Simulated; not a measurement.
# V_Si in SiC (F-43m), charge 0, part 2 of 2

How does the lattice of SiC (F-43m) respond to V_Si at charge 0, and which states lie at the filling edge? The model is a cell of 432 host atoms with 1 Si taken out.

Plane-wave PAW DFT, PBEsol; relaxation and single points of a defect supercell.

So far. Step 3 (Single point): The largest moments in the atoms' spheres: C188 0.32, C258 0.32, C248 0.32, C259 -0.14, C307 0.03, C327 0.03 μB.

## (4) Levels and charges at this geometry

Level of this step: plane-wave PAW DFT, PBEsol; single point of a supercell; PAW set soft_1.

The energy is taken again at one point at (¼, ¼, ¼), on the same structure. This run also reports how far each state near the gap is spread, and the spin density at the nuclei.

The sampling is now one point at (¼, ¼, ¼).

q0_M2.quarter/input.yaml reads:

```yaml
crystal:
  checkpoint: "../q0_M2.relax.run"
  host: checkpoint
basis:
  ecutwfc: 420
  xc_grid: 2
hamiltonian:
  xc: pbesol
  pseudopotentials: { kind: paw, paw: { folder: soft_1 }, xc_functional: pbe }
kpoints:
  mp_grid: { grid: [1, 1, 1], shift: [0.25, 0.25, 0.25] }
magnetization:
  spin_polarized: true
  initial_magnetization: 2
  spin_locking: { lock_magnetization: hard }
scf:
  occupations: { method: fixed }
  max_iter: 100
output:
  forces: true
  charged_corrections:
    epsilon: 7.06
    static_epsilon: 10.44
    defect_position: [0.5, 0.5, 0.5]
  eigenvalues: true
  eigenstates: { localisation: true }
  efg: {}
checkpoint:
  read: "../q0_M2.relax.run"
  write: "../q0_M2.quarter.run"
  compress: false
  write_wavefunctions: false
  write_every: 100000
```

Command:

```sh
$ dft run input.yaml --threads 32 --pin off --max-ram 84787MiB --backend cuda --events-out ev --progress --plain --runs-dir out --max-vram 78GiB
```

Numbers of over 12 decimals in the logs are rounded to 6 here.

Output:

```text
[...]
GPU FFT provider: cuFFT
GPU libraries: cuBLAS 13.8.1, cuFFT 12.4.0, cuSOLVER 12.3.2
[...]
Crystal: 431 atoms, lattice volume = 4466.114 Å³
Basis set: ecut = 420 eV, 87555 PW (Γ), exchange–correlation on 250×250×250 points (8 copies of the dense FFT grid, shifted against one another)
Bands: 1294, of which v1, the nominal top of the filled ones, is band 862 counted from 1 (861 counted from 0)
Symmetry: 6 space group operations
[...]
k-points: 1
[...]
GPU buffer pool allocated for 1953125 grid points (all kernels)
[...]
SCF iter   8: F=-187010.363930 eV  HF=-187010.363930 eV  |Δ(HF+E_count)|=   3.18e-8  Δρ=3.59e-7 (↑3.36e-7 ↓3.59e-7)  dr2=2.85e-8  dr2_m=3.55e-10  M=2.000 μB ∫|m|=3.034 μB  Hψ=20956
SCF 1 converged in 8 iterations: F = -187010.363930 eV  dr2 = 2.85e-8
[...]
SCF converged after 8 iterations
[...]
Magnetization: 2.0000 μB (863.0000 up, 861.0000 down)
Absolute magnetization: 3.0410 μB (∫|ρ↑−ρ↓|, with the PAW one-centre terms)
[...]
Per-site moments (μB) at R_I (Å): [(6.577856296047044e-7, 0.778206), (3.4794873718019246e-7, 0.778206), (2.733695844343948e-6, 0.778187), [... 6 left out ...]
Free energy (F): -187010.363930 eV
[...]
Internal energy: -187010.363930 eV  (E = F + TS)
E sigma→0 (E₀):  -187010.363930 eV
Fermi energy:    9.704194 (↑ 9.704194, ↓ 9.339760) eV
[...]
--- Forces (eV/Å), atoms counted from 1 ---
  atom   1  Si    -0.00241947    -0.00241947    -0.00241947
  atom   2  C      0.00259251     0.00259251     0.00259251
  [... 4 atoms left out ...]
  [... 425 more lines of this table ...]
  max |Σ_I F_I| component: 4.02e-5 eV/Å
--- PAW observables at the nuclei: V_zz in 10²¹ V/m², potentials from the cell's mean, atoms counted from 1 ---
  [...]
--- Band table (eV) ---
[...]
```

It took 27 s on 1 × NVIDIA GB200 with 32 threads of Arm Neoverse V2, shared host; peak memory 5.9 GiB; 7.5 min of CPU time.

Under PBEsol at one point at (¼, ¼, ¼) the largest force component on this structure is 0.03 eV/Å.

States next to the filling edge at the first k-point, on the run's own zero (eigenstates.tsv). The participation number counts the atoms that a state is spread over, of 431; bands count from 0.

```
spin  band  energy (eV)  occupation  participation  largest share on  share
down   855        9.144        1.00          278.4               C48   0.01
down   856        9.170        1.00          308.7               C16   0.01
down   857        9.170        1.00          308.7               C76   0.01
down   858        9.176        1.00          305.3                C4   0.01
down   859        9.340        1.00          313.8              C375   0.00
down   860        9.340        1.00          313.8               C74   0.00
down   861       10.003        0.00           10.4              C259   0.23
down   862       10.650        0.00            7.3              C188   0.29
down   863       10.650        0.00            7.3              C258   0.30
down   864       10.787        0.00          401.1               Si1   0.00
down   865       10.789        0.00          389.3              C188   0.01
  up   857        9.165        1.00          282.6                C6   0.01
  up   858        9.172        1.00          290.4                C2   0.01
  up   859        9.327        1.00          293.3              C188   0.01
  up   860        9.327        1.00          293.3              C258   0.01
  up   861        9.704        1.00            8.3              C248   0.30
  up   862        9.704        1.00            8.3              C188   0.28
  up   863       10.002        0.00            4.4              C259   0.46
  up   864       10.784        0.00          400.9              Si51   0.00
  up   865       10.784        0.00          400.9              Si21   0.00
  up   866       10.784        0.00          401.2               Si1   0.00
  up   867       11.554        0.00          402.2             Si157   0.00
```

Under PBEsol at one point at (¼, ¼, ¼), the highest filled state is spin up, spread over 8 of 431 atoms, and the lowest empty one, 0.30 eV above it, is spin up, spread over 4 of 431 atoms.

The largest moments in the atoms' spheres: C188 0.33, C258 0.33, C248 0.33, C259 -0.16, C307 0.03, C267 0.03 μB.

Isotropic hyperfine couplings from the contact spin densities (Fermi contact term with core polarisation, no dipolar part), the largest:

| atom | isotope | distance from the centre (Å) | contact spin density (e/Å³) | A (MHz) |
| --- | --- | --- | --- | --- |
| C188 | 13C | 2.07 | 0.503 | 41.9 |
| C248 | 13C | 2.07 | 0.503 | 41.9 |
| C258 | 13C | 2.07 | 0.503 | 41.9 |
| Si187 | 29Si | 3.07 | -0.173 | 11.4 |
| Si247 | 29Si | 3.07 | -0.173 | 11.4 |
| Si257 | 29Si | 3.07 | -0.173 | 11.4 |
| C259 | 13C | 2.06 | -0.133 | -11.1 |
| Si189 | 29Si | 3.08 | -0.160 | 10.5 |
| Si199 | 29Si | 3.08 | -0.160 | 10.5 |
| Si249 | 29Si | 3.09 | -0.160 | 10.5 |

## (5) Summary of results

* charge: 0
* total moment: 2.00 μB, locked in the input
* energy gained in the first finished relaxation of this state as set up: 9.39 eV, from the randomly displaced start
* largest displacement from the ideal sites: 0.19 Å
* atoms nearest to the centre: C 2.06, C 2.07, C 2.07, C 2.07, Si 3.07, Si 3.07, Si 3.07, Si 3.07, Si 3.07, Si 3.08, Si 3.08, Si 3.08, Si 3.09, Si 3.09 Å
* largest moment in an atom's sphere: 0.32 μB on C188, 2.1 Å from the centre; 2 others come within a tenth of that
* highest filled state at the first k-point: spin up, spread over 8 of 431 atoms
* lowest empty state at the first k-point: 0.30 eV above it, spin up, spread over 4 of 431 atoms
* largest moment in an atom's sphere: 0.33 μB on C188, 2.1 Å from the centre; 2 others come within a tenth of that
* largest contact hyperfine coupling: 42 MHz (13C, C188)

**Reading.** At charge 0 the cell relaxes by 9.39 eV from its start (a figure that depends in part on that start) in its first finished relaxation; after the last one (PBEsol) atoms stand up to 0.19 Å from the ideal sites; at the first k-point the highest filled state is spread over 8 of 431 atoms and the lowest empty one lies 0.30 eV above it. place-levels (PBEsol) holds charge 0 at 2 μB, and puts (0/−1) at 0.64 eV above the valence top, with a gap of 1.24 eV. The energy fell by 9.387 eV from the randomly displaced start; against the sites as typed, C258 ends farthest off, by 0.19 Å, once the mean shift is taken out. Keep in mind: one k-point off the zone centre stands for the whole zone; PBEsol makes the gap too small and tends to spread out bound carriers.

[Logs are printed without paths, hosts, clocks, repeated set-up lines and the standing remarks that a program may print on its own settings, such as how far it seeks lower states.]

[Hosts, paths, dates, database ids (printed as entryN), source tags and the programs' standing remarks are cut or masked in the printed files.]

[A defect's name tells the site on which it was built; relaxed atoms can leave that site.]

[For some hosts the program warned that the k-mesh of the response run may be too coarse for force constants and the static dielectric constant; such warnings are not shown here.]
